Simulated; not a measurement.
# Cs2CoAgF6 (Fm-3m): the gap up the ladder of methods, part 2 of 2

Wanted: a ladder of band gaps for Cs2CoAgF6 (Fm-3m), from density functionals to G0W0.

Density functionals, hybrids and G0W0, plane waves, PAW. Known limits of the many-body steps: finite bands, screening cutoff and k mesh; no spin-orbit coupling in G0W0; no spin polarisation; d shells not analysed.

So far. Step 11 (G0W0@HSE06, 4×4×4 mesh, 981 empty bands, screening to …): Over all 8 irreducible mesh points the G0W0 gap is 5.653 eV, from k = (0.250, -0.500, -0.250) to k = (0.000, -0.500, -0.500). The HSE06 gap of this run on the mesh is 4.372 eV. Other states bound it: the two that bound the G0W0 gap lie 4.617 eV apart in HSE06, so state for state the correction is 5.653 − 4.617 = +1.036 eV, while gap against gap it is 5.653 − 4.372 = +1.281 eV.

In doubt: one-shot GW on d or f shells is unsure (steps 10, 11, 12), so the values of those runs are not to be relied on; masses and optical values from hybrid runs of this build are listed as unsure, which bears on the screening that GW takes from such a start.

## Step 13: The ladder

Each gap is the least one over the points named; times are wall times on shared hosts, not benchmarks. A G0W0 time includes the run's own self-consistent start. Runs with listed points see these and the mesh alone, so an edge that moves elsewhere is missed. Rows marked * are further runs, not shown as steps, whose inputs differ from the G0W0 step on the same start in the columns given; solver thresholds can differ too. Rows marked ? have an edge level that the program doubts. Symmetry makes (0.500, 0.000, 0.500) and (0.000, -0.500, -0.500) one point.

| level | mesh | files, cutoff | bands summed, screening | points | gap (eV) | valence top | conduction bottom | least direct gap (eV) | time |
| --- | --- | --- | --- | --- | --- | --- | --- | --- | --- |
| LDA | 4×4×4 | soft_1 PAW, 420 eV | - | mesh and listed points | 0.477 | Γ | (0.500, 0.000, 0.500) | 0.496 | 6 s |
| PBEsol | 4×4×4 | soft_1 PAW, 420 eV | - | mesh and listed points | 0.639 | Γ | (0.500, 0.000, 0.500) | 0.659 | 4.6 s |
| PBE | 4×4×4 | soft_1 PAW, 420 eV | - | mesh and path | 0.838 | Γ | (0.500, 0.000, 0.500) | 0.860 | 8.8 s |
| PBE+SOC | 4×4×4 | soft_1 PAW, 420 eV | - | mesh and listed points | 0.784 | Γ | (0.500, 0.000, 0.500) | 0.808 | 10 s |
| r2SCAN | 4×4×4 | soft_1 PAW, 500 eV | - | mesh and listed points | 1.886 | Γ | (0.500, 0.000, 0.500) | 1.935 | 7.6 s |
| HSE06 | 4×4×4 | soft_1 PAW, 420 eV | - | mesh and listed points | 4.371 | (0.500, 0.500, 0.500) | (0.500, 0.000, 0.500) | 4.567 | 44 s |
| PBE0 | 4×4×4 | soft_1 PAW, 420 eV | - | mesh and listed points | 5.137 | (0.500, 0.500, 0.500) | (0.500, 0.000, 0.500) | 5.359 | 52 s |
| DDH-PBE0 | 4×4×4 | soft_1 PAW, 420 eV | - | mesh and listed points | 5.942 | (0.500, 0.500, 0.500) | (0.500, 0.000, 0.500) | 6.266 | 63 s |
| G0W0@PBE*? | 4×4×4 | soft_1 PAW, 420 eV | 209, 54 eV | all 8 irreducible mesh points | 3.783 | Γ | (0.000, -0.500, -0.500) | 3.797 | 20 s |
| G0W0@PBE*? | 4×4×4 | soft_1 PAW, 420 eV | 504, 108 eV | all 8 irreducible mesh points | 3.061 | Γ | (0.000, -0.500, -0.500) | 3.062 | 36 s |
| G0W0@PBE | 4×4×4 | soft_1 PAW, 420 eV | 1029, 180 eV | all 8 irreducible mesh points | 2.894 | (0.000, -0.500, -0.500) | (0.000, -0.500, -0.500) | 2.894 | 60 s |
| G0W0@PBE*? | 2×2×2 | soft_1 PAW, 420 eV | 504, 108 eV | all 3 irreducible mesh points | 3.083 | Γ | (0.000, -0.500, -0.500) | 3.085 | 11 s |
| G0W0@HSE06 | 4×4×4 | soft_1 PAW, 420 eV | 1029, 180 eV | all 8 irreducible mesh points | 5.653 | (0.250, -0.500, -0.250) | (0.000, -0.500, -0.500) | 5.654 | 3.6 min |
| G0W0@r2SCAN | 4×4×4 | soft_1 PAW, 500 eV | 1029, 180 eV | all 8 irreducible mesh points | 3.830 | Γ | (0.000, -0.500, -0.500) | 3.835 | 80 s |

## Step 14: What came out

```json
{
 "LDA, over mesh and listed points": "0.477 eV",
 "PBEsol, over mesh and listed points": "0.639 eV",
 "PBE, over mesh and path": "0.838 eV",
 "PBE+SOC, over mesh and listed points": "0.784 eV",
 "r2SCAN, over mesh and listed points": "1.886 eV",
 "HSE06, over mesh and listed points": "4.371 eV",
 "PBE0, over mesh and listed points": "5.137 eV",
 "DDH-PBE0, over mesh and listed points": "5.942 eV",
 "G0W0@PBE (1029 bands, 4×4×4), over all 8 irreducible mesh points": "2.894 eV",
 "G0W0@HSE06, over all 8 irreducible mesh points": "5.653 eV",
 "G0W0@r2SCAN, over all 8 irreducible mesh points": "3.830 eV",
 "known limits": "finite bands, screening cutoff and k mesh; no spin-orbit coupling in G0W0; no spin polarisation; d shells not analysed"
}
```

**Reading.** The rows run from 0.477 eV (LDA) to 5.942 eV (DDH-PBE0). They differ in mesh, plane-wave cutoff, bands and screening cutoff of G0W0 and the points over which the gap was sought as well as in level, so only pairs that share these are like for like. PBEsol against LDA: 0.639 − 0.477 = +0.162 eV, with the same mesh, files and cutoff, and both edges at the same k points. PBE against PBEsol: 0.838 − 0.639 = +0.199 eV, with the same mesh, files and cutoff, and both edges at the same k points. PBE+SOC against PBE: 0.784 − 0.838 = −0.054 eV, with the same mesh, set of files (read in its fully relativistic form for the spin-orbit run) and cutoff, and both edges at the same k points. The spin-orbit run sees mesh and listed points alone, so its gap is an upper bound: the coupling can move an edge off these points, and the change over the zone, its sign included where it is small, is not known. PBE0 against HSE06: 5.137 − 4.371 = +0.766 eV, with the same mesh, files and cutoff, and both edges at the same k points. DDH-PBE0 against PBE0: 5.942 − 5.137 = +0.805 eV, with the same mesh, files and cutoff, and both edges at the same k points. The dielectric-dependent hybrid took 0.315 of exact exchange, against 0.25 in PBE0. G0W0@PBE (1029 bands, 4×4×4) moves the gap of its own start on the mesh by 2.894 − 0.838 = +2.056 eV, with other states at the edges (they lie 0.860 eV apart at the start). Both edges that PBE shows over mesh and path lie at k points where levels were corrected. G0W0 has the valence top at another k point than that. Levels at other points were not corrected, so a lower G0W0 gap elsewhere in the zone is not ruled out. G0W0@HSE06 moves the gap of its own start on the mesh by 5.653 − 4.372 = +1.281 eV, with other states at the edges (they lie 4.617 eV apart at the start). Both edges that HSE06 shows over mesh and listed points lie at k points where levels were corrected. G0W0 has the valence top at another k point than that. Levels at other points were not corrected, so a lower G0W0 gap elsewhere in the zone is not ruled out. G0W0@r2SCAN moves the gap of its own start on the mesh by 3.830 − 1.886 = +1.944 eV, between the same two levels. Both edges that r2SCAN shows over mesh and listed points lie at k points where levels were corrected. Levels at other points were not corrected, so a lower G0W0 gap elsewhere in the zone is not ruled out. What spin-orbit coupling does to the G0W0 levels was not computed, so no sum with the G0W0 gap is formed. For G0W0@PBE: from 209 bands and 54 eV to 1029 bands and 180 eV the gap moves by 2.894 − 3.783 = −0.889 eV (rung by rung 3.783, 3.061, 2.894 eV); bands and screening cutoff rise together, so their parts are not told apart. The states that bound the gap change along the series, so no limit is drawn and it is not known. The other G0W0 rows are shown at one basis each (1029 bands), so their distance from the limit is not known here. With the 2×2×2 mesh in place of the 4×4×4 mesh and all else as in the G0W0@PBE row with 504 bands, the gap differs by 3.083 − 3.061 = +0.022 eV, and that of the start by 0.841 − 0.838 = +0.003 eV. The program doubts an edge level of G0W0@PBE with 504 bands (2×2×2, soft_1 PAW). The program doubts an edge level of G0W0@PBE with 504 bands (4×4×4, soft_1 PAW). For G0W0@PBE (1029 bands, 4×4×4): the program's warnings for this run: metallic iterate. The program marks 16 of the 48 corrected levels as in doubt (energies apart, Σc rises), neither edge state among them. For G0W0@HSE06: the program's warnings for this run: metallic iterate. For G0W0@r2SCAN: the program's warnings for this run: metallic iterate. The program marks 14 of the 48 corrected levels as in doubt (energies apart, Σc rises), neither edge state among them. For the further run with 209 bands on the 4×4×4 mesh, the program warns: metallic iterate. For the further run with 504 bands on the 4×4×4 mesh, the program warns: metallic iterate. For the further run with 504 bands on the 2×2×2 mesh, the program warns: metallic iterate. The G0W0 runs are scalar-relativistic. The runs have no spin polarisation, and the cell holds Co; whether a magnetic state lies lower is not shown here. One-shot GW is known to converge slowly in bands for compounds with shallow d shells. The cell holds Ag; the filling of the d shell and its place against the gap were not analysed here. Where d states form a band edge, one-shot GW is known to depend on its start; the orbital character of the edges was not analysed here. G0W0@PBE runs of this series with other atomic data on the same mesh, not shown as steps, give 2.886 eV (hard PAW, 1050 eV, 1502 bands, screening to 234 eV); where bands and cutoffs differ too, the part of the files is not isolated.

Wall times in the study that this comes from, which may hold more runs than are used here (Cs2CoAgF6, 10 atoms), all on 1 × NVIDIA H100 80GB HBM3 (shared by up to 6 runs) with 2 threads of AMD EPYC 7R13 (Zen 3), shared host:

| run | level | k-mesh | cutoff | empty bands | screening cutoff | frequencies | runs | wall time |
| --- | --- | --- | --- | --- | --- | --- | --- | --- |
| SCF and bands | PBE | 4×4×4 | 420 eV | – | – | – | 1 | 8.8 s |
| G0W0 | PBE | 2×2×2 to 4×4×4 | 420 eV to 1050 eV | 161 to 1454 | 54 eV to 234 eV | contour deformation | 5 | 11 s to 2.7 min each |
| SCF and bands | HSE06 | 4×4×4 | 420 eV | – | – | – | 1 | 44 s |
| SCF and bands | r2SCAN | 4×4×4 | 500 eV | – | – | – | 1 | 7.6 s |
| SCF and bands | PBE, spin-orbit | 4×4×4 | 420 eV | – | – | – | 1 | 10 s |
| G0W0 | HSE06 | 4×4×4 | 420 eV | 981 | 180 eV | contour deformation | 1 | 3.6 min |
| SCF and bands | PBE0 | 4×4×4 | 420 eV | – | – | – | 1 | 52 s |
| SCF and bands | LDA | 4×4×4 | 420 eV | – | – | – | 1 | 6 s |
| SCF and bands | PBEsol | 4×4×4 | 420 eV | – | – | – | 1 | 4.6 s |
| G0W0 | r2SCAN | 4×4×4 | 500 eV | 981 | 180 eV | contour deformation | 1 | 80 s |
| SCF and bands | dielectric-dependent PBE0 | 4×4×4 | 420 eV | – | – | – | 1 | 63 s |

[Paths, hosts, dates, memory and timing lines, banners, echoed tables and standing remarks are left out of the program output.]

[Logs are printed without paths, hosts, clocks, repeated set-up lines and the standing remarks that a program may print on its own settings, such as how far it seeks lower states.]

[Runs of the session that timed out or met a known fault of the program may be left out.]

[Cells called generated may have been cut or substituted from an entry of the Crystallography Open Database or the Materials Project.]

[Hosts, paths, dates, database ids (printed as entryN), source tags and the programs' standing remarks are cut or masked in the printed files.]

[Where an RPA ε∞ is given, it is that of the G0W0 mesh and is not shown converged in it. Names of k-points follow the symmetry that the program found, which can be lower than the space group named. Band edges on a path are those of the sampled points; other points can move an edge, and change direct to indirect where valleys lie close.]

[Hybrid gaps are those of their k-mesh and are not shown converged in it.]
